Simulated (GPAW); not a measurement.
**Local fields in the dielectric function of MgF2 (Sellaite)**

Aim: the dielectric function of MgF2 (Sellaite), with and without local fields.

Program: GPAW 26.7.0. Level of theory: LDA and many-body steps on it, plane waves. Results are calculated unless marked as measured.

## Step 1: Set-up

It takes space group P4_2/mnm (No. 136, tetragonal). Conventional cell: a = 4.625 Å, b = 4.625 Å, c = 3.052 Å, α = 90.00°, β = 90.00°, γ = 90.00°. Nearest to Mg lie 6 F at 1.98 to 2.00 Å. Nearest to F lie 3 Mg at 1.98 to 2.00 Å. Farther neighbours and most contacts between anions are not listed.

Coordinates:

```cif
data_structure
_symmetry_space_group_name_H-M 'P 1'
_symmetry_Int_Tables_number 1
_cell_length_a 4.6250
_cell_length_b 4.6250
_cell_length_c 3.0520
_cell_angle_alpha 90.000
_cell_angle_beta 90.000
_cell_angle_gamma 90.000
_cell_volume 65.28
loop_
_atom_site_label
_atom_site_type_symbol
_atom_site_fract_x
_atom_site_fract_y
_atom_site_fract_z
_atom_site_occupancy
Mg1 Mg 0.00000 0.00000 0.00000 1
Mg2 Mg 0.50000 0.50000 0.50000 1
F3 F 0.30300 0.30300 0.00000 1
F4 F 0.19700 0.80300 0.50000 1
F5 F 0.69700 0.69700 0.00000 1
F6 F 0.80300 0.19700 0.50000 1
```

The cell and positions come from the Crystallography Open Database and are kept as given unless a step says otherwise.

## Step 2: Empty states on the mesh, 6×6×10 mesh, 86 bands

This step: GPAW 26.7.0; DFT, LDA, plane waves, PAW.

The sums over transitions need many empty states on a uniform mesh; this step solves for them.

The input, run.py:

```python
import json
import numpy as np
from gpaw.mpi import world
from gpaw import GPAW

calc = GPAW('gs.gpw').fixed_density(kpts={'size': (6, 6, 10), 'gamma': True},
    nbands=100,
    convergence={'bands': 86},
    txt='nscf.txt')
calc.write('full.gpw', mode='all')
res = {}
kpts = calc.get_ibz_k_points()
res['kpts'] = kpts
res['eigenvalues'] = [calc.get_eigenvalues(kpt=k) for k in range(len(kpts))]
res['n_electrons'] = calc.get_number_of_electrons()

if world.rank == 0:
    with open('result.json', 'w') as f:
        json.dump(res, f, default=lambda x: x.tolist())
```

The run is started by

```
mpirun -n 4 gpaw python run.py
```

Numbers of over 12 decimals in the logs are rounded to 6 here.

The program printed:

```text
Diagonalizing LCAO Hamiltonian
Converting LCAO to pw mode
convergence criteria:
- Maximum integral of absolute [eigenst]ate change: 4e-08 eV^2 / valence electron
maximum number of iterations: 100

SCF iterations
|iter     |     time |      energy | eigst |  dens |
|iter:   1|  |             | +3.74 |       |
|iter:   2|  |             | +2.49 |       |
|iter:   3|  |             | +1.38 |       |
[...]
|iter:  10|  |             | -6.02 |       |
|iter:  11|  |             | -6.83 |       |
|iter:  12|  |             | -7.47c|       |
SCF steps: 12
  __  _  _
 | _ |_)|_||  |
 |__||  | ||/\| - 26.7.0

Input parameters:
  mode=PW(ecut=600.0),
  convergence={'bands': 86},
  gpts=array([27, 27, 18]),
  kpts=MonkhorstPack(size=(6, 6, 10), gamma=True),
  maxiter=100,
  nbands=100,
  occupations=Occupations(name='fermi-dirac', width=0.001, fixmagmom=False),
  parallel={},
  xc=XC(name='LDA')
# Writing to full.gpw (mode='all')
  [... matrices ...]

timing:  # [seconds]
  Total: 0.132  # ━━━━━━━━━━━━━━━━━━━━━━━━━━━━━━━━━━━━━━━━━━━━━━━━━━━━━━━━━━━
```

Elapsed: 1.8 min, on 4 MPI ranks of Arm Neoverse V1, shared host; peak memory 1.1 GiB; 7.4 min of CPU time.

This step gave:

| Quantity | Value |
| --- | --- |
| gap | 6.767 eV |
| k of the valence top | 0, 0, 0 |
| k of the conduction bottom | 0, 0, 0 |
| least direct gap | 6.767 eV |
| k points computed | 78 |
| lowest point of the top converged band, above the valence top | 52.7086 eV |

On this mesh the gap is 6.767 eV.

## Step 3: RPA response

The response function is computed on a frequency grid, with local fields up to the given cutoff.

This step: linear response, RPA, on LDA, plane waves, PAW.

The input, run.py:

```python
import json
import numpy as np
from gpaw.mpi import world
from gpaw.response.df import DielectricFunction

df = DielectricFunction('full.gpw',
    ecut=50,
    nbands=86,
    eta=0.2,
    frequencies={'type': 'nonlinear', 'domega0': 0.05, 'omega2': 10.0},
    intraband=False,
    txt='df.txt')
res = {'optical': {}, 'eels': []}
for d in 'xz':
    y0, y = df.get_dielectric_function(direction=d, xc='RPA', filename=None)
    res['optical'][d] = [y0.real, y0.imag, y.real, y.imag]
res['w'] = df.get_frequencies()
for q_c in [[0.1666666667, 0, 0], [0.5, 0, 0], [0.8333333333, 0, 0], [1.1666666667, 0, 0]]:
    res['eels'].append(df.get_eels_spectrum(q_c=q_c, xc='RPA', filename=None))

if world.rank == 0:
    with open('result.json', 'w') as f:
        json.dump(res, f, default=lambda x: x.tolist())
```

The run is started by

```
mpirun -n 4 gpaw python run.py
```

The program printed:

```text
Using integrator: PointIntegrator
NonLinearFrequencyDescriptor(from 0.000 to 127.555 eV, 407 points)
Nonperiodic BCs:  [False False False]
Using integrator: PointIntegrator
NonLinearFrequencyDescriptor(from 0.000 to 127.555 eV, 407 points)
Nonperiodic BCs:  [False False False]

Calculating chi0 body with:
    Ground state adapter containing:
    Number of spins: 1
    Number of kpoints: 360
    Number of irreducible kpoints: 78
    Number of completely occupied states: 24
    Number of partially occupied states: 24
    Occupied states memory: 4.805419921875 M / cpu

    Linear response parametrization:
    q_c: [0.0, 0.0, 0.0]
    Number of frequency points: 407
    Planewave cutoff: 50.0
    Number of bands: 86
    Number of planewaves: 47
    Broadening (eta): 0.2
    comm.size: 4
    kncomm.size: 4
    blockcomm.size: 1

    Memory estimate of potentially large arrays:
        chi0_wGG: 13.718613 M / cpu
Integrating chi0 body.

Symmetries of q_c:
    Direct symmetries (Uq -> q): 8
    Indirect symmetries (TUq -> q): 0
In total 8 allowed symmetries.

  [... matrices ...]
78 groups of equivalent kpoints. 78.333333% reduction.

Integral kind: spectral function

Calculating chi0 optical extensions with:
    Ground state adapter containing:
    Number of spins: 1
    Number of kpoints: 360
    Number of irreducible kpoints: 78
    Number of completely occupied states: 24
    Number of partially occupied states: 24
    Occupied states memory: 4.805419921875 M / cpu

    Linear response parametrization:
    Number of frequency points: 407
    Planewave cutoff: 50.0
    Number of bands: 86
    Number of planewaves: 47
    Broadening (eta): 0.2
Integrating chi0 head and wings.

Symmetries of q_c:
    Direct symmetries (Uq -> q): 8
    Indirect symmetries (TUq -> q): 0
In total 8 allowed symmetries.

  [... matrices ...]
78 groups of equivalent kpoints. 78.333333% reduction.

Integral kind: spectral function wings

Calculating chi0 body with:
    Ground state adapter containing:
    Number of spins: 1
    Number of kpoints: 360
    Number of irreducible kpoints: 78
    Number of completely occupied states: 24
    Number of partially occupied states: 24
    Occupied states memory: 4.805419921875 M / cpu

    Linear response parametrization:
    q_c: [0.1666666667, 0.0, 0.0]
    Number of frequency points: 407
    Planewave cutoff: 50.0
    Number of bands: 86
    Number of planewaves: 55
    Broadening (eta): 0.2
    comm.size: 4
    kncomm.size: 4
    blockcomm.size: 1

    Memory estimate of potentially large arrays:
        chi0_wGG: 18.786240 M / cpu
Integrating chi0 body.

Symmetries of q_c:
    Direct symmetries (Uq -> q): 2
    Indirect symmetries (TUq -> q): 0
In total 2 allowed symmetries.

  [... matrices ...]
216 groups of equivalent kpoints. 40.0% reduction.

Integral kind: spectral function

[... 3 further calls ...]
```

Run time: 98 s. Hardware: 4 MPI ranks; peak memory 1.2 GiB; 6.6 min of CPU time.

Numbers from this step:

```yaml
eps_at_zero_frequency: 1.988
the_same_without_local_fields: 2.064
```

The static value is 1.99.

The ε₂ has structure finer than the step of the table below, so its rows give means over 2 eV, whole bins alone (the curve runs from 0 to 39.8 eV). Peaks (eV: height): xx, no local fields 18.4: 2.34; xx, local fields 13.2: 1.19, 18.4: 2.03; zz, no local fields 13.6: 1.74, 15.4: 1.87, 18.8: 2.27; zz, local fields 13.6: 1.56, 15.4: 1.53, 19.2: 1.91.

RPA, broadening 0.2 eV. Table of ε₂ by photon energy; means over each step:

```csv
photon energy (eV),"xx, no local fields","xx, local fields","zz, no local fields","zz, local fields"
2,0.00441,0.00421,0.00455,0.00425
4,0.0113,0.0109,0.0114,0.0107
6,0.0419,0.0416,0.0318,0.0306
8,0.479,0.487,0.404,0.404
10,0.770,0.778,0.885,0.871
12,1.03,1.00,1.27,1.20
14,1.17,1.06,1.59,1.40
16,1.54,1.19,1.59,1.28
18,2.23,1.85,1.88,1.46
20,1.53,1.47,1.64,1.56
22,0.854,0.849,0.842,0.839
24,0.572,0.549,0.585,0.573
26,0.600,0.552,0.463,0.428
28,0.452,0.447,0.406,0.392
30,0.303,0.288,0.377,0.337
32,0.338,0.309,0.376,0.354
34,0.372,0.342,0.379,0.342
36,0.335,0.304,0.346,0.320
38,0.281,0.257,0.293,0.292
```

The loss function has structure finer than the step of the table below, so its rows give means over 2 eV, whole bins alone (the curve runs from 0 to 39.8 eV). Peaks (eV: height): xx 22.2: 0.971, 27.8: 0.780; zz 22.8: 0.994.

Optical limit, local fields. Loss function against energy loss; means over each step:

```csv
energy loss (eV),xx,zz
2,0.00105,0.00103
4,0.00254,0.00242
6,0.00772,0.00576
8,0.0772,0.0565
10,0.136,0.134
12,0.188,0.184
14,0.250,0.287
16,0.214,0.340
18,0.334,0.332
20,0.629,0.580
22,0.918,0.942
24,0.812,0.912
26,0.658,0.627
28,0.725,0.577
30,0.440,0.406
32,0.389,0.433
34,0.398,0.406
36,0.400,0.392
38,0.337,0.360
```

RPA, local fields; q along the first reciprocal vector. The -Im 1/eps(q) by energy loss; read off at these points:

```
energy loss (eV)  q = 0.226 1/A  q = 0.679 1/A  q = 1.132 1/A  q = 1.585 1/A
             0.0              0              0              0              0
             1.0         4.9e-4         4.0e-4         2.9e-4         2.0e-4
             2.0        0.00101         8.2e-4         5.9e-4         4.1e-4
             3.0        0.00162        0.00130         9.3e-4         6.4e-4
             4.0        0.00239        0.00188        0.00131         8.9e-4
             5.0        0.00353        0.00265        0.00178        0.00119
             6.0        0.00569        0.00383        0.00242        0.00157
             7.0         0.0151        0.00638        0.00346        0.00214
             8.0         0.0775         0.0222        0.00593        0.00332
             9.0          0.130         0.0869         0.0164        0.00750
            10.0          0.150          0.113         0.0544         0.0190
            11.0          0.154          0.122         0.0956         0.0361
            12.0          0.184          0.159          0.122         0.0608
            13.0          0.213          0.180          0.144         0.0923
            14.0          0.258          0.206          0.167          0.112
            15.0          0.218          0.201          0.170          0.129
            16.0          0.198          0.223          0.218          0.157
            17.0          0.275          0.294          0.263          0.184
            18.0          0.329          0.324          0.263          0.218
            19.0          0.440          0.420          0.380          0.277
            20.0          0.607          0.573          0.486          0.384
            21.0          0.796          0.659          0.495          0.404
            22.0          0.897          0.712          0.499          0.342
            23.0          0.936          0.799          0.608          0.421
            23.2          0.927          0.811          0.617          0.418
            24.0          0.801          0.652          0.485          0.315
            25.0          0.644          0.548          0.420          0.306
            26.0          0.630          0.570          0.438          0.286
            27.0          0.724          0.632          0.473          0.335
            27.8          0.772          0.679          0.517          0.379
            28.0          0.768          0.685          0.525          0.389
            28.2          0.732          0.673          0.529          0.391
            29.0          0.599          0.537          0.483          0.388
            30.0          0.410          0.420          0.385          0.331
            31.0          0.390          0.405          0.363          0.306
            32.0          0.396          0.390          0.381          0.343
            33.0          0.372          0.408          0.405          0.385
            34.0          0.400          0.439          0.436          0.432
            34.8          0.458          0.467          0.443          0.404
            35.0          0.457          0.461          0.446          0.400
            36.0          0.397          0.405          0.398          0.372
            37.0          0.386          0.415          0.416          0.405
            37.6          0.368          0.387          0.439          0.434
            38.0          0.342          0.360          0.413          0.418
            39.0          0.319          0.342          0.391          0.382
```

## Step 4: ALDA response

This step: linear response, ALDA, on LDA, plane waves, PAW.

Changes to run.py since step 3:

```diff
@@ -14,7 +14,7 @@
 for d in 'xz':
-    y0, y = df.get_dielectric_function(direction=d, xc='RPA', filename=None)
+    y0, y = df.get_dielectric_function(direction=d, xc='ALDA', filename=None)
     res['optical'][d] = [y0.real, y0.imag, y.real, y.imag]
 res['w'] = df.get_frequencies()
-for q_c in [[0.1666666667, 0, 0], [0.5, 0, 0], [0.8333333333, 0, 0], [1.1666666667, 0, 0]]:
-    res['eels'].append(df.get_eels_spectrum(q_c=q_c, xc='RPA', filename=None))
+for q_c in [[0.8333333333, 0, 0]]:
+    res['eels'].append(df.get_eels_spectrum(q_c=q_c, xc='ALDA', filename=None))
```

The run is started by

```
mpirun -n 4 gpaw python run.py
```

The program printed:

```text
Using integrator: PointIntegrator
NonLinearFrequencyDescriptor(from 0.000 to 127.555 eV, 407 points)
Nonperiodic BCs:  [False False False]
Using integrator: PointIntegrator
NonLinearFrequencyDescriptor(from 0.000 to 127.555 eV, 407 points)
Nonperiodic BCs:  [False False False]

Calculating chi0 body with:
    Ground state adapter containing:
    Number of spins: 1
    Number of kpoints: 360
    Number of irreducible kpoints: 78
    Number of completely occupied states: 24
    Number of partially occupied states: 24
    Occupied states memory: 4.805419921875 M / cpu

    Linear response parametrization:
    q_c: [0.0, 0.0, 0.0]
    Number of frequency points: 407
    Planewave cutoff: 50.0
    Number of bands: 86
    Number of planewaves: 47
    Broadening (eta): 0.2
    comm.size: 4
    kncomm.size: 4
    blockcomm.size: 1

    Memory estimate of potentially large arrays:
        chi0_wGG: 13.718613 M / cpu
Integrating chi0 body.

Symmetries of q_c:
    Direct symmetries (Uq -> q): 8
    Indirect symmetries (TUq -> q): 0
In total 8 allowed symmetries.

  [... matrices ...]
78 groups of equivalent kpoints. 78.333333% reduction.

Integral kind: spectral function

Calculating chi0 optical extensions with:
    Ground state adapter containing:
    Number of spins: 1
    Number of kpoints: 360
    Number of irreducible kpoints: 78
    Number of completely occupied states: 24
    Number of partially occupied states: 24
    Occupied states memory: 4.805419921875 M / cpu

    Linear response parametrization:
    Number of frequency points: 407
    Planewave cutoff: 50.0
    Number of bands: 86
    Number of planewaves: 47
    Broadening (eta): 0.2
Integrating chi0 head and wings.

Symmetries of q_c:
    Direct symmetries (Uq -> q): 8
    Indirect symmetries (TUq -> q): 0
[...]
In total: 0.999997 of the surface norm square could be covered on average

    RSHE of atom 2
      (l,m)   max weight  avg weight  included
[...]
[... further lines of this kind ...]
      In total: 1.000000 of the surface norm square is covered on average
      In total: 1.000000 of the surface norm square could be covered on average

[...]
(4,-2)  0.00000000  0.00000000  yes
      (4,-1)  0.00000000  0.00000000  yes
[...]
[... further lines of this kind ...]
[...]
Calculating ALDA kernel
Calculating f(G)
    Calculating PAW corrections

[...]
[... matrices ...]

Calculating chi0 body with:
    Ground state adapter containing:
    Number of spins: 1
    Number of kpoints: 360
    Number of irreducible kpoints: 78
    Number of completely occupied states: 24
    Number of partially occupied states: 24
    Occupied states memory: 4.805419921875 M / cpu

    Linear response parametrization:
    q_c: [0.8333333333, 0.0, 0.0]
    Number of frequency points: 407
    Planewave cutoff: 50.0
    Number of bands: 86
    Number of planewaves: 55
    Broadening (eta): 0.2
    comm.size: 4
    kncomm.size: 4
    blockcomm.size: 1

    Memory estimate of potentially large arrays:
        chi0_wGG: 18.786240 M / cpu
Integrating chi0 body.

Symmetries of q_c:
    Direct symmetries (Uq -> q): 2
    Indirect symmetries (TUq -> q): 0
In total 2 allowed symmetries.

  [... matrices ...]
216 groups of equivalent kpoints. 40.0% reduction.

Integral kind: spectral function

Calculating ALDA kernel
Calculating f(G)
    Calculating PAW corrections

[...]
RSHE of atom 4
      (l,m)   max weight  avg weight  included
      In total: 1.000000 of the surface norm square is covered on average
      In total: 1.000000 of the surface norm square could be covered on average

    RSHE of atom 5
      (l,m)   max weight  avg weight  included
      In total: 1.000000 of the surface norm square is covered on average
      In total: 1.000000 of the surface norm square could be covered on average
```

Elapsed: 47 s, on 4 MPI ranks; peak memory 1.3 GiB; 3.1 min of CPU time.

Numbers from this step:

```
ε at zero frequency           : 2.026
the same without local fields : 2.064
```

The static value is 2.03.

## Step 5: RPA response, local-field cutoff (6×6×10 mesh, 86 bands, screening to 5 eV, broadening 0.2 eV)

This step: linear response, RPA, on LDA, plane waves, PAW.

Changes to run.py since step 4:

```diff
@@ -6,3 +6,3 @@
 df = DielectricFunction('full.gpw',
-    ecut=50,
+    ecut=5,
     nbands=86,
@@ -14,3 +14,3 @@
 for d in 'xz':
-    y0, y = df.get_dielectric_function(direction=d, xc='ALDA', filename=None)
+    y0, y = df.get_dielectric_function(direction=d, xc='RPA', filename=None)
     res['optical'][d] = [y0.real, y0.imag, y.real, y.imag]
@@ -18,3 +18,3 @@
 for q_c in [[0.8333333333, 0, 0]]:
-    res['eels'].append(df.get_eels_spectrum(q_c=q_c, xc='ALDA', filename=None))
+    res['eels'].append(df.get_eels_spectrum(q_c=q_c, xc='RPA', filename=None))
```

The run is started by

```
mpirun -n 4 gpaw python run.py
```

The program printed:

```text
Using integrator: PointIntegrator
NonLinearFrequencyDescriptor(from 0.000 to 127.555 eV, 407 points)
Nonperiodic BCs:  [False False False]
Using integrator: PointIntegrator
NonLinearFrequencyDescriptor(from 0.000 to 127.555 eV, 407 points)
Nonperiodic BCs:  [False False False]

Calculating chi0 body with:
    Ground state adapter containing:
    Number of spins: 1
    Number of kpoints: 360
    Number of irreducible kpoints: 78
    Number of completely occupied states: 24
    Number of partially occupied states: 24
    Occupied states memory: 4.805419921875 M / cpu

    Linear response parametrization:
    q_c: [0.0, 0.0, 0.0]
    Number of frequency points: 407
    Planewave cutoff: 5.0
    Number of bands: 86
    Number of planewaves: 1
    Broadening (eta): 0.2
    comm.size: 4
    kncomm.size: 4
    blockcomm.size: 1

    Memory estimate of potentially large arrays:
        chi0_wGG: 0.00621033 M / cpu
Integrating chi0 body.

Symmetries of q_c:
    Direct symmetries (Uq -> q): 8
    Indirect symmetries (TUq -> q): 0
In total 8 allowed symmetries.

  [... matrices ...]
78 groups of equivalent kpoints. 78.333333% reduction.

Integral kind: spectral function

Calculating chi0 optical extensions with:
    Ground state adapter containing:
    Number of spins: 1
    Number of kpoints: 360
    Number of irreducible kpoints: 78
    Number of completely occupied states: 24
    Number of partially occupied states: 24
    Occupied states memory: 4.805419921875 M / cpu

    Linear response parametrization:
    Number of frequency points: 407
    Planewave cutoff: 5.0
    Number of bands: 86
    Number of planewaves: 1
    Broadening (eta): 0.2
Integrating chi0 head and wings.

Symmetries of q_c:
    Direct symmetries (Uq -> q): 8
    Indirect symmetries (TUq -> q): 0
In total 8 allowed symmetries.

  [... matrices ...]
78 groups of equivalent kpoints. 78.333333% reduction.

Integral kind: spectral function wings

Calculating chi0 body with:
    Ground state adapter containing:
    Number of spins: 1
    Number of kpoints: 360
    Number of irreducible kpoints: 78
    Number of completely occupied states: 24
    Number of partially occupied states: 24
    Occupied states memory: 4.805419921875 M / cpu

    Linear response parametrization:
    q_c: [0.8333333333, 0.0, 0.0]
    Number of frequency points: 407
    Planewave cutoff: 5.0
    Number of bands: 86
    Number of planewaves: 2
    Broadening (eta): 0.2
    comm.size: 4
    kncomm.size: 4
    blockcomm.size: 1

    Memory estimate of potentially large arrays:
        chi0_wGG: 0.024841 M / cpu
Integrating chi0 body.

Symmetries of q_c:
    Direct symmetries (Uq -> q): 2
    Indirect symmetries (TUq -> q): 0
In total 2 allowed symmetries.

  [... matrices ...]
216 groups of equivalent kpoints. 40.0% reduction.

Integral kind: spectral function
```

Wall time 43 s (4 MPI ranks); peak memory 1 GiB.

This step gave:

| Item | Value |
| --- | --- |
| ε at zero frequency | 2.064 |
| the same without local fields | 2.064 |

The static value is 2.06.

[end of part 1 of 2]

[Paths, hosts, dates, memory and timing lines, banners, echoed tables and standing remarks are left out of the program output.]

[Logs are printed without paths, hosts, clocks, repeated set-up lines and the standing remarks that a program may print on its own settings, such as how far it seeks lower states.]

[Runs of the session that timed out or met a known fault of the program may be left out.]

[Hosts, paths, dates, database ids (printed as entryN), source tags and the programs' standing remarks are cut or masked in the printed files.]
